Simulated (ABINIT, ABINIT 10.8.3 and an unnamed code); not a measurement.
**Do two plane-wave codes agree on AlP (F-43m)?**

Aim: repeat a many-body step on AlP (F-43m) in a second program.

Method: PBE and many-body steps on it, plane waves, in ABINIT 10.8.3 and the unnamed code.

## (1) Set-up

It takes space group F-43m (No. 216, cubic). The conventional cell has a = 5.473 Å, b = 5.473 Å, c = 5.473 Å, α = 90.00°, β = 90.00°, γ = 90.00°. Nearest to Al lie 4 P at 2.37 Å. P has 4 Al at 2.37 Å nearest. Farther neighbours are not listed.

The cell and positions are those that the Materials Project relaxed with its own functionals (PBE, PBE+U or r2SCAN), kept fixed.

## (2) Empty states on the mesh, 6×6×6 mesh, 756 bands

This step: ABINIT 10.8.3; DFT, PBE, plane waves, norm-conserving pseudopotentials.

The sums over transitions need many empty states on a uniform mesh; this step solves for them.

The input, run.abi:

```
acell 3*1.0 Angstrom
rprim 
  -0.000000000000 2.736483713000 2.736483713000
  2.736483713000 -0.000000000000 2.736483713000
  2.736483713000 2.736483713000 -0.000000000000
ntypat 2
znucl 13 15
natom 2
typat 1 2
xred 
  0.000000000000 0.000000000000 0.000000000000
  0.750000000000 0.750000000000 0.750000000000
pp_dirpath "pseudos"
pseudos "Al.upf, P.upf"
ecut 18
ngkpt 6 6 6
nshiftk 1
shiftk 0 0 0
kptopt 1
chksymbreak 0
irdden 1
istwfk *1
nband 756
prtvol 0
optdriver 6
gwr_task "HDIAGO"
paral_kgb 0
occopt 1
indata_prefix "in"
outdata_prefix "out"
tmpdata_prefix "tmp"
```

Command:

```
$ OMP_NUM_THREADS=1 mpirun -n 8 abinit run.abi > log
```

The log of the run:

```text
.Version 10.8.3 of ABINIT. v10.8.2 released Aug 2026.

 Symmetries : space group F-4 3 m (#216); Bravais cF (face-center cubic)
[... echo of the input left out ...]
== DATASET  1 ==================================================================
-   mpi_nproc: 8, omp_nthreads: 1 (-1 if OMP is not activated)

--- !DatasetInfo
iteration_state: {dtset: 1, }
dimensions: {natom: 2, nkpt: 16, mband: 756, nsppol: 1, nspinor: 1, nspden: 1, mpw: 1018, }
cutoff_energies: {ecut:  18.0, pawecutdg:  -1.0, }
[...]
Indirect band gap semiconductor
 Fundamental gap:     1.587 (eV)
   VBM:     3.774 (eV) at k: [ 0.0000E+00,  0.0000E+00,  0.0000E+00]
   CBM:     5.362 (eV) at k: [ 5.0000E-01,  5.0000E-01,  0.0000E+00]
 Direct gap:         3.223 (eV) at k: [ 0.0000E+00,  0.0000E+00,  0.0000E+00]

== END DATASET(S) ==============================================================
================================================================================

 -outvars: echo values of variables after computation  --------
           etotal      0.0000000000E+00
            nband         756
             nkpt          16
          spgroup         216
 [... the other variables as echoed above ...]

 Calculation completed.
```

It took 5.8 s on 8 MPI ranks of Arm Neoverse V2, shared host; peak memory 0.95 GiB.

This step gave:

| Item | Value |
| --- | --- |
| gap | 1.587 eV |
| k of the valence top | 0, 0, 0 |
| k of the conduction bottom | 0.5, 0.5, 0 |
| least direct gap | 3.223 eV |
| k points computed | 16 |
| lowest point of the top converged band, above the valence top | 383.3628 eV |

On this mesh the gap is 1.587 eV.

The density comes from a self-consistent run that is not shown.

## (3) Screening, 6×6×6 mesh, 307 bands, screening to 283 eV

The RPA dielectric matrix is built and inverted for each q.

This step: RPA screening on PBE, plane waves, norm-conserving pseudopotentials.

Edit run.abi of step 2 so:

```diff
@@ -20,10 +20,11 @@
 chksymbreak 0
-irdden 1
 istwfk *1
-nband 756
-prtvol 0
-optdriver 6
-gwr_task "HDIAGO"
-paral_kgb 0
 occopt 1
+irdwfk 1
+optdriver 3
+nband 307
+ecuteps 10.4
+inclvkb 2
+awtr 1
+symchi 1
 indata_prefix "in"
```

The log of the run:

```text
.Version 10.8.3 of ABINIT. v10.8.2 released Aug 2026.

 Symmetries : space group F-4 3 m (#216); Bravais cF (face-center cubic)
[... echo of the input left out ...]
== DATASET  1 ==================================================================
-   mpi_nproc: 8, omp_nthreads: 1 (-1 if OMP is not activated)

--- !DatasetInfo
iteration_state: {dtset: 1, }
dimensions: {natom: 2, nkpt: 16, mband: 307, nsppol: 1, nspinor: 1, nspden: 1, mpw: 1018, }
cutoff_energies: {ecut:  18.0, pawecutdg:  -1.0, }
electrons: {nelect:   8.00000000E+00, charge:   0.00000000E+00, occopt:   1.00000000E+00, tsmear:   1.00000000E-02, }

 SCREENING: Calculation of the susceptibility and dielectric matrices

 Based on a program developped by R.W. Godby, V. Olevano, G. Onida, and L. Reining.
 Incorporated in ABINIT by V. Olevano, G.-M. Rignanese, and M. Torrent.
.Using double precision arithmetic ; gwpc =  8

[... cell and pseudopotentials left out ...]
--------------------------------------------------------------------------------

 ==== K-mesh for the wavefunctions ====
 Number of points in the irreducible wedge :    16
[... list of points left out ...]
 Together with 24 symmetry operations and time-reversal symmetry
 yields   216 points in the full Brillouin Zone.

 ==== Q-mesh for the screening function ====
 Number of points in the irreducible wedge :    16
[... list of points left out ...]
 Together with 24 symmetry operations and time-reversal symmetry
 yields   216 points in the full Brillouin Zone.

 setmesh: FFT mesh size selected  =    25x   25x   25
          total number of points  =        15625

 vcoul_init : cutoff-mode = AUXILIARY_FUNCTION
 q-points for optical limit:   1
     1)      0.000010    0.000020    0.000030

- screening: taking advantage of time-reversal symmetry
- Maximum band index for partially occupied states nbvw = 4
- Remaining bands to be divided among processors   nbcw = 303
- Number of bands treated by each node ~37

 Number of electrons calculated from density =    8.0000; Expected =    8.0000
 average of density, n =  0.028926
 r_s =    2.0209
 omega_plasma =   16.4058 [eV]

 calculating chi0 at frequencies [eV] :
  1    0.000000E+00    0.000000E+00
  2    0.000000E+00    1.640582E+01

--------------------------------------------------------------------------------
  q-point number  1        q = ( 0.000000, 0.000000, 0.000000) [r.l.u.]
--------------------------------------------------------------------------------
[... chi0 elements left out ...]
 For q-point:  0.000010 0.000020 0.000030
  dielectric constant =   8.3297
  dielectric constant without local fields =   9.5864

  Average fulfillment of the sum rule on Im[epsilon] for q-point    1 :     94.76  [%]
[... wings left out ...]
  q-point number  2        q = ( 0.166667, 0.000000, 0.000000) [r.l.u.]
--------------------------------------------------------------------------------
[... chi0 elements left out ...]
  Average fulfillment of the sum rule on Im[epsilon] for q-point    2 :     95.09  [%]

 [... 14 further q-points ...]
```

Wall time 2.6 min (8 MPI ranks); peak memory 2.6 GiB.

This step gave:

* ε∞ with local fields, on this mesh, along the program's q direction: 8.330
* the same without local fields: 9.586
* plasma frequency: 16.41 eV
* plane waves in the screening matrix: 459

Local fields lower ε∞ by 13 %.

## (4) ABINIT, norm-conserving, Godby-Needs plasmon pole

The self-energy is evaluated for the states that the input lists, and the levels follow from it, in one-shot runs by the linearised quasiparticle equation.

This step: G0W0 on PBE, plane waves, norm-conserving pseudopotentials.

Edit run.abi of step 3 so:

```diff
@@ -23,8 +23,17 @@
 irdwfk 1
-optdriver 3
+optdriver 4
 nband 307
+gwcalctyp 0
+ecutsigx 18
+symsigma 1
+nkptgw 2
+kptgw 
+  0.0000000000 0.0000000000 0.0000000000
+  0.5000000000 0.5000000000 0.0000000000
+bdgw 
+  2 8
+  3 6
 ecuteps 10.4
-inclvkb 2
-awtr 1
-symchi 1
+irdscr 1
+ppmodel 1
 indata_prefix "in"
```

The log of the run:

```text
.Version 10.8.3 of ABINIT. v10.8.2 released Aug 2026.

 Symmetries : space group F-4 3 m (#216); Bravais cF (face-center cubic)
[... echo of the input left out ...]
== DATASET  1 ==================================================================
-   mpi_nproc: 8, omp_nthreads: 1 (-1 if OMP is not activated)

--- !DatasetInfo
iteration_state: {dtset: 1, }
dimensions: {natom: 2, nkpt: 16, mband: 307, nsppol: 1, nspinor: 1, nspden: 1, mpw: 1018, }
cutoff_energies: {ecut:  18.0, pawecutdg:  -1.0, }
electrons: {nelect:   8.00000000E+00, charge:   0.00000000E+00, occopt:   1.00000000E+00, tsmear:   1.00000000E-02, }

 SIGMA: Calculation of the GW corrections

 Based on a program developped by R.W. Godby, V. Olevano, G. Onida, and L. Reining.
 Incorporated in ABINIT by V. Olevano, G.-M. Rignanese, and M. Torrent.
.Using double precision arithmetic ; gwpc =  8

[... cell and pseudopotentials left out ...]
--------------------------------------------------------------------------------

 ==== K-mesh for the wavefunctions ====
 Number of points in the irreducible wedge :    16
[... list of points left out ...]
 Together with 24 symmetry operations and time-reversal symmetry
 yields   216 points in the full Brillouin Zone.

 ==== Q-mesh for screening function ====
 Number of points in the irreducible wedge :    16
[... list of points left out ...]
 Together with 24 symmetry operations and time-reversal symmetry
 yields   216 points in the full Brillouin Zone.

 vcoul_init : cutoff-mode = AUXILIARY_FUNCTION
 q-points for optical limit:   1
     1)      0.000010    0.000020    0.000030
 setmesh: FFT mesh size selected  =    27x   27x   27
          total number of points  =        19683

 Number of electrons calculated from density =    8.0000; Expected =    8.0000
 average of density, n =  0.028926
 r_s =    2.0209
 omega_plasma =   16.4058 [eV]

 === KS Band Gaps ===
  >>>> For spin  1
   Minimum direct gap =   3.2230 [eV], located at k-point      :   0.0000  0.0000  0.0000
   Fundamental gap    =   1.5875 [eV], Top of valence bands at :   0.0000  0.0000  0.0000
                                       Bottom of conduction at :   0.5000  0.5000  0.0000
 SIGMA fundamental parameters:
 PLASMON POLE MODEL  1
 number of plane-waves for SigmaX                  965
 number of plane-waves for SigmaC and W            459
 number of plane-waves for wavefunctions           965
 number of bands                                   307
 number of independent spin polarizations            1
 number of spinorial components                      1
 number of k-points in IBZ                          16
 number of q-points in IBZ                          16
 number of symmetry operations                      24
 number of k-points in BZ                          216
 number of q-points in BZ                          216
 number of frequencies for dSigma/dE                 9
 frequency step for dSigma/dE [eV]                0.25
 number of omega for Sigma on real axis              0
 max omega for Sigma on real axis  [eV]           0.00
 zcut for avoiding poles [eV]                     0.10

 EPSILON^-1 parameters (SCR file):
 dimension of the eps^-1 matrix on file            459
 dimension of the eps^-1 matrix used               459
 number of plane-waves for wavefunctions           965
 number of bands                                   307
 number of q-points in IBZ                          16
 number of frequencies                               2
 number of real frequencies                          1
 number of imag frequencies                          1

 matrix elements of self-energy operator (all in [eV])

 Perturbative Calculation

--- !SelfEnergy_ee
iteration_state: {dtset: 1, }
kpoint     : [   0.000,    0.000,    0.000, ]
spin       : 1
KS_gap     :    3.223
QP_gap     :    4.134
Delta_QP_KS:    0.911
data: !SigmaeeData |
     Band     E0 <VxcDFT>   SigX SigC(E0)      Z dSigC/dE  Sig(E)    E-E0       E
        2   3.774 -11.875 -14.037   1.061   0.764  -0.309 -12.716  -0.841   2.933
        3   3.774 -11.875 -14.037   1.061   0.764  -0.309 -12.716  -0.841   2.933
        4   3.774 -11.875 -14.037   1.061   0.764  -0.309 -12.716  -0.841   2.933
        5   6.997 -10.060  -5.680  -4.290   0.778  -0.285  -9.990   0.070   7.067
        6   8.322  -9.522  -4.977  -4.350   0.775  -0.290  -9.371   0.151   8.473
        7   8.322  -9.522  -4.977  -4.350   0.775  -0.290  -9.371   0.151   8.473
        8   8.322  -9.522  -4.977  -4.350   0.775  -0.290  -9.371   0.151   8.473

--- !SelfEnergy_ee
iteration_state: {dtset: 1, }
kpoint     : [   0.500,    0.500,    0.000, ]
spin       : 1
KS_gap     :    3.678
QP_gap     :    4.601
Delta_QP_KS:    0.923
data: !SigmaeeData |
     Band     E0 <VxcDFT>   SigX SigC(E0)      Z dSigC/dE  Sig(E)    E-E0       E
        3   1.684 -10.943 -13.997   1.823   0.753  -0.328 -11.870  -0.927   0.756
        4   1.684 -10.943 -13.997   1.823   0.753  -0.328 -11.870  -0.927   0.756
        5   5.362  -8.272  -4.607  -3.670   0.793  -0.261  -8.276  -0.004   5.358
        6   6.246  -8.990  -5.063  -3.788   0.789  -0.267  -8.881   0.109   6.355

== END DATASET(S) ==============================================================
================================================================================

 -outvars: echo values of variables after computation  --------
           etotal      0.0000000000E+00
            nband         307
             nkpt          16
          spgroup         216
 [... the other variables as echoed above ...]

 Calculation completed.
```

Run time: 77 s. Hardware: 8 MPI ranks; peak memory 3.5 GiB.

Numbers from this step:

| Property | Result |
| --- | --- |
| G0W0 gap on the points computed | 2.425 eV |
| starting gap on the mesh | 1.587 eV |
| k of the valence top | 0, 0, 0 |
| k of the conduction bottom | 0.5, 0.5, 0 |
| Z at the valence top | 0.764 |
| Z at the conduction bottom | 0.793 |
| least direct G0W0 gap on the computed points | 4.134 eV |

The gap on the mesh goes from 1.59 eV to 2.42 eV, a correction of +0.84 eV.

(Part 1 of 2 ends here.)

[Paths, hosts, dates, memory and timing lines, banners, echoed tables and standing remarks are left out of the program output.]

[Logs are printed without paths, hosts, clocks, repeated set-up lines and the standing remarks that a program may print on its own settings, such as how far it seeks lower states.]

[Runs of the session that timed out or met a known fault of the program may be left out.]

[Hosts, paths, dates, database ids (printed as entryN), source tags and the programs' standing remarks are cut or masked in the printed files.]

[G0W0 gaps are taken among the corrected bands and points alone; a level outside them can change the order at an edge.]

[Where the unnamed code stands beside ABINIT at settings called matched, ABINIT's density can come from a denser mesh and the files from another edition; pairs whose starting gaps differed by over 0.03 eV were left out, so agreement reads better than it is.]
